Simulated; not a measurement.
# Angle-resolved view of bilayer T-NbTe2

Aim: the bands that angle-resolved photoemission would see on bilayer T-NbTe2, and the vacuum level. The plain 1×1 cell leaves out the charge-density wave that the real sheet forms. Spin–orbit coupling is left out of the bands unless a step names it.

Main program and level: unnamed code; DFT, LDA, plane-wave PAW, default files, scalar-relativistic.

## (1) Starting point

It takes space group P-3m1 (No. 164, trigonal). The conventional cell has a = 3.720 Å, b = 3.720 Å, c = 7.148 Å, α = 90.00°, β = 90.00°, γ = 120.00°. Nearest to Te lie 3 Nb at 2.81 Å. Nearest to Nb lie 6 Te at 2.81 Å. Farther neighbours and most contacts between anions are not listed.

## (2) The crystal that the slab is cut from

The crystal itself, as given and without relaxation, is the reference for what the surface changes.

Input file input.yaml:

```yaml
crystal:
  lattice:
    - [3.7204640793, 0.0, 0.0]
    - [-1.8602320396, 3.2220164065, 0.0]
    - [0.0, 0.0, 7.1482664684]
  atoms:
    - { symbol: Te, position: [0.3333333333, 0.6666666667, 0.25436777] }
    - { symbol: Te, position: [0.6666666667, 0.3333333333, 0.74563223] }
    - { symbol: Nb, position: [0.0, 0.0, 0.0] }
kpoints:
  mp_grid: { grid: [12, 12, 6] }
scf:
  occupations: { method: fermi_dirac, width: 0.05 }
  n_extra_bands: 12
hamiltonian:
  xc: lda
  pseudopotentials: { kind: paw }
output:
  forces: true
  stress: true
  efg: { contact_densities: true }
  dos:
    projected: true
    de: 0.05
    e_range: [-30, 12]
    nscf_kmesh: { grid: [18, 18, 8] }
```

On the command line:

```sh
$ dft run input.yaml --threads 4 --pin off --max-ram 12288MiB --backend cpu --events-out ev --progress --plain --runs-dir out
```

Numbers of over 12 decimals in the logs are rounded to 6 here.

Output:

```text
scf.n_extra_bands = 12 over 23 filled bands (N_el = 45.0): the run solves 35 bands
Nb, Te: output.efg is read without spin–orbit coupling, which moves field gradients at and beside such atoms by some per cent and up to a factor of two; PAW files take it under magnetization.noncollinear and magnetization.spin_orbit
Engine: dft, x86_64-unknown-linux-gnu
Pseudopotentials: kind: paw
Pseudopotential: Te, paw, valence charge 16, recommended cutoff 420 eV (normal), Te.paw
Pseudopotential: Nb, paw, valence charge 13, recommended cutoff 420 eV (normal), Nb.paw
Functional definition: SPW92
  exchange = slater_x
  correlation = pw_c
Crystal: 3 atoms, lattice volume = 85.689 Å³
Basis set: ecut = 420 eV, 1703 PW (Γ)
Bands: 35, of which v1, the nominal top of the filled ones, is band 23 counted from 1 (22 counted from 0)
Symmetry: 12 space group operations
Space group: P-3m1 (ITA 164), of the structure as read, at distance tolerance 4.4e-5 Å
k-points: 100 of 864
Non-local potential: Te, projectors of the file, l = 0: 2, l = 1: 2, l = 2: 2, l = 3: 2
Non-local potential: Nb, projectors of the file, l = 0: 3, l = 1: 2, l = 2: 2, l = 3: 1
PAW form: soft (Blöchl's): semilocal exchange-correlation on the pseudo side does not see the compensation charge
PAW frozen core: Te, regenerated for the run's functional, and the local potential with it (the file was generated under x = pbe(κ = 0.804, μ = 0.219515), c = pbe(β = 0.066725))
PAW frozen core: Nb, regenerated for the run's functional, and the local potential with it (the file was generated under x = pbe(κ = 0.804, μ = 0.219515), c = pbe(β = 0.066725))
PAW one-centre angular grid: Te, 590 points (default); XC on 64 Gauss nodes
PAW one-centre angular grid: Nb, 590 points (default); XC on 64 Gauss nodes
Initial density: superposition of atomic densities (neutral atoms: chi_scale 0, normalization atom), corrected by the library's trained network
Initial wavefunctions: pseudopotential atomic-orbital guess
Functional: x = slater, c = lda
SCF iter   1: F=—  HF=-18098.186215 eV  |F-HF|=—  |Δ(HF+E_count)|=         —  Δρ=5.20e-3  dr2=1.08e-2  ethr=1.77e-3  ⟨swp⟩=6.5  Hψ=17072  notcnv=0  defer=171
preconditioner: auto → LDOS  [metal: Δε(μ)=0.009 eV  Ē_g=10.610 eV  σ=0.050 eV  W_gap=0.04  n_scr=22 (ndim 8)  ℏωp=16.5 eV  f_vac=0.034  D(μ)=2.54/eV (n_scr^D=22)  β→1.0]
SCF iter   2: F=—  HF=-18098.181929 eV  |F-HF|=—  |Δ(HF+E_count)|=   4.29e-3  Δρ=1.36e-3  dr2=2.26e-3  ethr=2.40e-5  ⟨swp⟩=2.9  Hψ=7145  notcnv=0  defer=342
SCF iter   3: F=—  HF=-18098.181508 eV  |F-HF|=—  |Δ(HF+E_count)|=   4.21e-4  Δρ=4.81e-4  dr2=1.95e-4  ethr=5.03e-6  ⟨swp⟩=2.0  Hψ=4887  notcnv=0  defer=342
SCF iter   4: F=—  HF=-18098.181457 eV  |F-HF|=—  |Δ(HF+E_count)|=   5.08e-5  Δρ=2.04e-4  dr2=4.61e-5  ethr=4.33e-7  ⟨swp⟩=2.0  Hψ=5254  notcnv=0  defer=342
SCF iter   5: F=—  HF=-18098.181441 eV  |F-HF|=—  |Δ(HF+E_count)|=   1.57e-5  Δρ=5.41e-5  dr2=2.51e-6  ethr=1.02e-7  ⟨swp⟩=2.2  Hψ=4891  notcnv=0  defer=342
SCF iter   6: F=—  HF=-18098.181441 eV  |F-HF|=—  |Δ(HF+E_count)|=   5.64e-7  Δρ=1.07e-5  dr2=1.06e-7  ethr=5.58e-9  ⟨swp⟩=2.8  Hψ=5375  notcnv=0  defer=342
SCF iter   7: F=-18098.181441 eV  HF=-18098.181441 eV  |F-HF|=4.47e-10  |Δ(HF+E_count)|=   2.28e-8  Δρ=1.60e-6  dr2=2.14e-9  ethr=2.22e-10  ⟨swp⟩=10.7  Hψ=17726  notcnv=0
SCF 1 converged in 7 iterations: F = -18098.181441 eV  dr2 = 2.14e-9
  greatest PAW one-centre occupation: 0.999 electrons in one spin orbital (limit 2), on the Te atom at site 1 (counted from 0), in its partial waves of l = 2
NSCF: frozen V_eff on 266 k-points
SCF converged after 7 iterations
Free energy (F): -18098.181441 eV
Harris-Foulkes:  -18098.181441 eV  (|F-HF|=4.47e-10)
Internal energy: -18098.161190 eV  (E = F + TS)
E sigma→0 (E₀):  -18098.171315 eV
Entropy (-TS):   -0.020251 eV (-6.750 meV/atom)
Fermi energy:    10.344730 eV
--- Per-component energies (eV) ---
  E_band       = -643.400737
  E_kinetic    = 755.772248
  E_local      = -3727.084674  (includes V_loc(G=0)·N_el)
  E_nonlocal   = -484.582368
  E_hartree    = 2055.139755
  E_xc         = -421.046665
  E_vxc        = -420.981144  (∫ρ·V_xc dr)
  E_paw        = -11985.801636  (= ΣΔE_a)
  E_vpaw       = -876.803192  (= ΣTr[D̂ρ^β])
  E_aug_tail   = -0.000357  (compensation charges beyond the density's cutoff)
  E_ewald      = -4292.340511
  E_core_change = 1.783017  (= ΣΔE_core)
  E_smearing   = -0.020251  (= −TS)
  E_closure    = -0.000000  (closes the sum)
  Σ components = -18098.181441   (vs F -18098.181441, Δ=0.00e0)
--- Forces (eV/Å), atoms counted from 1 ---
  atom   1  Te    -0.00000000    -0.00000000    -0.33756658
  atom   2  Te     0.00000000     0.00000000     0.33756658
  atom   3  Nb     0.00000000     0.00000000     0.00000000
  max |Σ_I F_I| component: 1.16e-18 eV/Å
--- Stress (GPa, compression-positive) ---
       -5.310810       0.000000      -0.000000
        0.000000      -5.310810      -0.000000
        0.000000      -0.000000      -4.424440
  P = ⅓ Tr σ = -5.0154 GPa (-50.154 kbar)
--- PAW observables at the nuclei: V_zz in 10²¹ V/m², potentials from the cell's mean, atoms counted from 1 ---
  atom   1  Te V_zz =   -12.546806   η = 0.0000   by run symmetry: allowed
            electrostatic potential = -8649.473642 V   contact ρ = 1462963.997119 e/Å³
  atom   2  Te V_zz =   -12.546806   η = 0.0000   by run symmetry: allowed
            electrostatic potential = -8649.473642 V   contact ρ = 1462963.997119 e/Å³
  atom   3  Nb V_zz =    -8.337932   η = 0.0000   by run symmetry: allowed
            electrostatic potential = -6136.537430 V   contact ρ = 538562.862641 e/Å³
--- Band table (eV; the first three rows and the last of 100) ---
  k-point 0: bands = [... 19 lower, 9.7115, 9.9084, 10.3644, 10.3644, 11.3059, 11.3059, 13.8407, 13.8407, ... 8 higher]
  k-point 1: bands = [... 19 lower, 8.9376, 10.3631, 10.3631, 10.4097, 11.2683, 11.2683, 13.9060, 13.9060, ... 8 higher]
  k-point 2: bands = [... 19 lower, 8.2038, 10.3605, 10.3605, 10.7050, 11.1967, 11.1967, 14.0360, 14.0360, ... 8 higher]
  k-point 99: bands = [... 19 lower, 7.2292, 7.8642, 7.8642, 11.1239, 11.1239, 11.4259, 13.8195, 13.8195, ... 8 higher]
```

The job ended after 5.9 s (4 threads of Intel Xeon 6975P-C (Granite Rapids), shared host; peak memory 0.69 GiB; 22 s of CPU time).

Numbers from this step:

```
free energy                                    : -18098.1814 eV
energy at zero smearing                        : -18098.1713 eV
smearing term TS                               : 0.02025 eV
Fermi energy                                   : 10.34 eV
symmetry operations                            : 12
pressure                                       : -5.015 GPa
zero of energy                                 : Fermi level
share of occupied states in no projected shell : 0.0093 of the occupied states in the window
DOS at the Fermi level                         : 2.323 states/eV/cell
```

The DOS has structure finer than the step of the table below, so its rows give means over 1 eV, whole bins alone (the curve runs from -14.0 to 9.57 eV). Peaks (eV: height): total -4.1: 4.88, -2.1: 5.72, 1.3: 5.49, 1.7: 5.58; Te 5p -4.1: 3.64, -3.1: 2.91, -2.1: 3.04, 1.2: 1.61; Nb 4d -2.1: 2.50, 0.1: 1.66, 1.4: 3.86, 1.7: 4.50; Te 5s -10.6: 4.01; Nb 5s -12.2: 0.216, -4.5: 0.211, 1.7: 0.208, 5.9: 0.426.

* holds the states left over by the projection beside any projected weight of its own. The DOS by E, zero at the Fermi level; means over each step; values in states/eV/cell:

```csv
E (eV),total,Te 5p,Nb 4d,Te 5s,Nb 5s,Nb 5p*,Te 4d
-13,0.00742,4.0e-5,1.9e-5,0.00459,0.00276,0,5.0e-8
-12,0.768,0.0245,0.0103,0.552,0.177,0.00357,3.5e-5
-11,3.22,0.0741,0.285,2.73,0.112,0.0195,1.8e-4
-10,0,0,0,0,0,0,0
-9,0,0,0,0,0,0,0
-8,0,0,0,0,0,0,0
-7,0,0,0,0,0,0,0
-6,0,0,0,0,0,0,0
-5,1.08,0.708,0.223,0.0290,0.115,0.00784,3.9e-4
-4,2.56,1.85,0.502,0.0721,0.105,0.0342,7.3e-4
-3,3.29,2.06,1.03,0.100,0.0515,0.0496,0.00136
-2,3.43,2.15,1.12,0.0785,0.0222,0.0591,0.00157
-1,1.63,0.974,0.586,0.0290,0.00969,0.0329,6.1e-4
0,1.80,0.554,1.18,0.0203,0.0119,0.0337,8.7e-4
1,2.94,0.952,1.89,0.0213,0.0284,0.0490,5.9e-4
2,1.90,0.428,1.32,0.0276,0.0515,0.0724,6.0e-4
3,2.54,1.04,1.10,0.0777,0.0784,0.247,0.00141
4,0.966,0.330,0.339,0.0400,0.0679,0.188,3.3e-4
5,1.35,0.173,0.107,0.0479,0.274,0.750,3.1e-4
6,2.19,0.209,0.0715,0.0711,0.388,1.46,3.1e-4
7,2.22,0.105,0.0467,0.0295,0.139,1.90,1.1e-4
8,2.85,0.0723,0.0356,0.0121,0.0745,2.65,8.4e-5
9,2.91,0.0527,0.0272,0.00916,0.0586,2.76,6.6e-5
```

Recipe: projected DOS times atomic cross section and asymmetry factor (unpolarised light, 60° from the beam), occupied states only, Fermi edge at 300 K, a Lorentzian width of 0.05 eV growing by 0 eV per eV of binding energy, and a resolution of 0.3 eV. Curves are cut 10 eV under the photon energy, above any shell that the free atom's threshold puts out of reach, or at the lower edge of the window: 11.2 eV at 21.2 eV, 14.1 eV at 150 eV, 14.1 eV at 250 eV, 14.1 eV at 1486.7 eV and 14.1 eV at 5414.7 eV. Matrix elements of the solid and inelastic losses aren't modelled, nor non-dipole terms, which matter above 3 keV.

Share of each shell in the spectrum's area (%), by photon energy:

```csv
shell,21.2 eV,150 eV,250 eV,1486.7 eV,5414.7 eV
Te 5s,0.2,25.7,19.5,27.7,43.1
Te 5p,35.7,26.1,24.4,45.9,49.7
Nb 5s,0.0,1.3,0.9,1.1,1.6
Nb 4d,64.0,46.8,55.0,24.9,5.5
```

At this lattice the functional leaves a pressure of -5.0 GPa, which narrows the bands against the functional's own equilibrium. At the Fermi level the DOS is 2.32 states/eV a cell, and on the broadened curves Nb 4d holds 69 % of the total there.

## (3) Relaxing the atoms

System of this step: NbTe2. The cell holds 6 atoms: 4 Te and 2 Nb. Its edges and angles: a = 3.720 Å, b = 3.720 Å, c = 25.785 Å, α = 90.0°, β = 90.0°, γ = 120.0°. It derives from NbTe2. How the cell was made: sheets cut from a layered crystal; 2 sheets. Regions: L1, 1 atom (1 Te); L2, 1 atom (1 Nb); L3, 1 atom (1 Te); rest, 3 atoms (2 Te and 1 Nb). Vacuum lies along c.

Levels and vacuum steps follow bond lengths, so the atoms are relaxed first. A dispersion term is on, which sets the spacing of the sheets. Its parameters are those fitted for PBE, a rough choice beside LDA, which binds strongly by itself.

Input file input.yaml:

```yaml
crystal:
  lattice:
    - [3.720464079, 0.0, 0.0]
    - [-1.86023204, 3.222016407, 0.0]
    - [0.0, 0.0, 25.7848436703]
  atoms:
    - { symbol: Te, position: [0.333333333, 0.666666667, 0.709131454] }
    - { symbol: Nb, position: [0.0, 0.0, 0.638613725] }
    - { symbol: Te, position: [0.666666667, 0.333333333, 0.568095997] }
    - { symbol: Te, position: [0.333333333, 0.666666667, 0.431904003] }
    - { symbol: Nb, position: [0.0, 0.0, 0.361386275] }
    - { symbol: Te, position: [0.666666667, 0.333333333, 0.290868546] }
kpoints:
  mp_grid: { grid: [12, 12, 1] }
scf:
  occupations: { method: fermi_dirac, width: 0.05 }
  n_extra_bands: 8
hamiltonian:
  xc: lda
  pseudopotentials: { kind: paw }
  dispersion: d3bj
output:
  forces: true
  write_potential: true
  volumetric_format: []
relax:
  f_tol: 0.03
  max_steps: 45
```

Output:

```text
Warning: the engine holds no damping parameters fitted to this dispersion correction and functional, so the run takes those fitted to pbe (hamiltonian.dispersion, under Limitations)
[...]
Crystal: 6 atoms, lattice volume = 309.093 Å³
Basis set: ecut = 420 eV, 6039 PW (Γ)
Bands: 53, of which v1, the nominal top of the filled ones, is band 45 counted from 1 (44 counted from 0)
Symmetry: 12 space group operations
[...]
k-points: 19 of 144
[...]
SCF iter   1: F=—  HF=-36198.798397 eV  |F-HF|=—  |Δ(HF+E_count)|=         —  Δρ=4.09e-3  dr2=5.51e-2  ethr=1.77e-3  ⟨swp⟩=8.6  Hψ=3953  notcnv=0
[...]
SCF iter   6: F=-36198.788309 eV  HF=-36198.788309 eV  |F-HF|=1.22e-7  |Δ(HF+E_count)|=   1.90e-7  Δρ=8.53e-6  dr2=2.34e-7  ethr=3.88e-9  ⟨swp⟩=8.5  Hψ=7878  notcnv=0
SCF 1 converged in 6 iterations: F = -36198.788309 eV  dr2 = 2.34e-7
[...]
relax step   1: F+E_penalty+E_count = -36198.78830916 eV  Δ(F+E_penalty+E_count) = +0.000e0 eV  max|allowed force component| = 5.276e-1 eV/Å  Δτ_max = 0.0000 Å  (6 SCF iters, dr2 threshold 2.25e-5 eV, accepted)
[...]
iter 1 solved again at ethr=2.81e-4 eV; its pass at ethr=3.10e-3 eV (dr2=2.53e-1 eV) is discarded
[...]
SCF iter   5: F=-36198.836171 eV  HF=-36198.836181 eV  |F-HF|=9.47e-6  |Δ(HF+E_count)|=   5.52e-6  Δρ=6.04e-5  dr2=1.45e-5  ethr=1.93e-8  ⟨swp⟩=11.4  Hψ=9140  notcnv=0
SCF 2 converged in 5 iterations: F = -36198.836171 eV  dr2 = 1.45e-5
[...]
relax step   2: F+E_penalty+E_count = -36198.83617143 eV  Δ(F+E_penalty+E_count) = -4.786e-2 eV  max|allowed force component| = 8.129e-1 eV/Å  Δτ_max = 0.1941 Å  (5 SCF iters, dr2 threshold 1.74e-5 eV, accepted)
[...]
SCF iter   5: F=-36199.014067 eV  HF=-36199.014082 eV  |F-HF|=1.46e-5  |Δ(HF+E_count)|=   2.33e-6  Δρ=6.07e-5  dr2=1.92e-5  ethr=4.59e-8  ⟨swp⟩=11.0  Hψ=8914  notcnv=0
SCF 3 converged in 5 iterations: F = -36199.014067 eV  dr2 = 1.92e-5
relax step   3: F+E_penalty+E_count = -36199.01406733 eV  Δ(F+E_penalty+E_count) = -1.779e-1 eV  max|allowed force component| = 1.938e-1 eV/Å  Δτ_max = 0.1996 Å  (5 SCF iters, dr2 threshold 4.13e-5 eV, accepted)
[...]
relax step   4: F+E_penalty+E_count = -36199.11211198 eV  Δ(F+E_penalty+E_count) = -9.804e-2 eV  max|allowed force component| = 1.030e-1 eV/Å  Δτ_max = 0.1951 Å  (6 SCF iters, dr2 threshold 2.35e-6 eV, accepted)
[...]
relax step   5: F+E_penalty+E_count = -36199.11859430 eV  Δ(F+E_penalty+E_count) = -6.482e-3 eV  max|allowed force component| = 4.504e-2 eV/Å  Δτ_max = 0.0401 Å  (6 SCF iters, accepted)
SCF iter   1: F=—  HF=-36199.120160 eV  |F-HF|=—  |Δ(HF+E_count)|=         —  Δρ=1.06e-3  dr2=2.84e-3  ethr=5.01e-5  ⟨swp⟩=3.8  Hψ=2009  notcnv=0  defer=10
[...]
SCF iter   6: F=-36199.119265 eV  HF=-36199.119265 eV  |F-HF|=4.73e-10  |Δ(HF+E_count)|=   3.70e-8  Δρ=1.40e-6  dr2=8.69e-9  ethr=1.11e-10  ⟨swp⟩=10.6  Hψ=6916  notcnv=0
SCF 6 converged in 6 iterations: F = -36199.119265 eV  dr2 = 8.69e-9
relax step   6: F+E_penalty+E_count = -36199.11926530 eV  Δ(F+E_penalty+E_count) = -6.710e-4 eV  max|allowed force component| = 1.223e-2 eV/Å  Δτ_max = 0.0184 Å  (6 SCF iters, accepted)
NSCF: frozen V_eff on 19 k-points
the band table was solved once a step of the walk had ended and its energy, with any forces and stress, was formed, with the checks that follow a solve (4614 applications of the Hamiltonian). They found nothing against the state; the energy, forces and stress were not computed again (output.eigenvalues in the input reference)
WARN: The output density's exchange-correlation potential varies sharply where the density is thin. Do not read a vacuum level from v_tot or v_xc, or from such a field of the output density. On a cell that repeats whose density bears no net charge and no dipole along the vacuum's axis use v_es (v_loc + v_h of the components); under efield.dipole_correction with no amplitude use v_es + v_field, which holds any externa [...]
SCF converged after 6 iterations
Free energy (F): -36199.119265 eV
[...]
Internal energy: -36199.079380 eV  (E = F + TS)
E sigma→0 (E₀):  -36199.099323 eV
Entropy (-TS):   -0.039885 eV (-6.648 meV/atom)
Fermi energy:    3.564965 eV
[...]
--- Forces (eV/Å), atoms counted from 1 ---
  atom   1  Te     0.00000000     0.00000000    -0.01063334
  atom   2  Nb    -0.00000000    -0.00000000     0.01222550
  atom   3  Te     0.00000000    -0.00000000     0.00844139
  atom   4  Te     0.00000000     0.00000000    -0.00844139
  atom   5  Nb     0.00000000     0.00000000    -0.01222550
  atom   6  Te     0.00000000    -0.00000000     0.01063334
  max |Σ_I F_I| component: 3.47e-18 eV/Å
--- Band table (eV; the first three rows and the last of 19) ---
  k-point 0: bands = [... 41 lower, 3.4818, 3.4818, 3.5009, 3.5009, 4.0972, 4.0972, 4.4416, 4.4416, ... 4 higher]
  k-point 1: bands = [... 41 lower, 3.0444, 3.1280, 3.2477, 3.4279, 3.8241, 4.3995, 4.4194, 4.6733, ... 4 higher]
  k-point 2: bands = [... 41 lower, 2.6788, 2.8131, 2.8685, 3.2979, 3.6388, 4.4570, 4.6860, 4.9781, ... 4 higher]
  k-point 18: bands = [... 41 lower, 1.0147, 1.1161, 1.1161, 4.4237, 4.4237, 4.5058, 4.5182, 4.9567, ... 4 higher]
--- Relaxed structure (6 steps of the walk, 6 accepted, 0 SCFs on fresh bases) ---
  F+E_penalty+E_count = -36199.11926530 eV   max|allowed force component| = 1.223e-2 eV/Å
  atoms:
    - { symbol: Te, position: [0.333333, 0.666667, 0.688202] }
    - { symbol: Nb, position: [4.954049059472471e-18, 0, 0.619298] }
    - { symbol: Te, position: [0.666667, 0.333333, 0.551832] }
    - { symbol: Te, position: [0.333333, 0.666667, 0.448168] }
    - { symbol: Nb, position: [-4.954049059472471e-18, 0, 0.380702] }
    - { symbol: Te, position: [0.666667, 0.333333, 0.311798] }
```

Run time: 12 s. Hardware: 4 threads; peak memory 0.85 GiB.

Step by step:

```csv
step,energy less that of the first step (eV),largest force component (eV/Å)
1,0.0000,0.5276
2,-0.0479,0.8129
3,-0.2258,0.1938
4,-0.3238,0.1030
5,-0.3303,0.0450
6,-0.3310,0.0122
```

The run keeps the 12 symmetry operations that it works with, so distortions that break them were not tested.

The atoms that moved most (Å):

```csv
atom,dx,dy,dz,length
Te1,0.000,0.000,-0.540,0.540
Te6,0.000,0.000,0.540,0.540
Nb5,0.000,0.000,0.498,0.498
Nb2,0.000,0.000,-0.498,0.498
Te3,0.000,0.000,-0.419,0.419
Te4,0.000,0.000,0.419,0.419
```

The relaxed structure:

```xyz
6
Lattice="3.7205 0.0000 0.0000 -1.8602 3.2220 0.0000 0.0000 0.0000 25.7848" Properties=species:S:1:pos:R:3
Te    0.0000    2.1480   17.7452
Nb    0.0000    0.0000   15.9685
Te    1.8602    1.0740   14.2289
Te    0.0000    2.1480   11.5559
Nb    0.0000    0.0000    9.8163
Te    1.8602    1.0740    8.0397
```

Numbers from this step:

```
free energy               : -36199.1193 eV
energy at zero smearing   : -36199.0993 eV
smearing term TS          : 0.03989 eV
Fermi energy              : 3.565 eV
work function, upper face : 4.926 eV
work function, lower face : 4.926 eV
```

Moves this large partly reflect the lattice, which isn't this functional's own: the parent crystal stands at -5.0 GPa.

(Part 1 of 3 ends here.)

[Logs are printed without paths, hosts, clocks, repeated set-up lines and the standing remarks that a program may print on its own settings, such as how far it seeks lower states.]

[Hosts, paths, dates, database ids (printed as entryN), source tags and the programs' standing remarks are cut or masked in the printed files.]

[Maps of the electrostatic potential energy from the program leave out the sawtooth potential of an applied field or a dipole correction, so their vacuum need not be flat; work functions include it.]
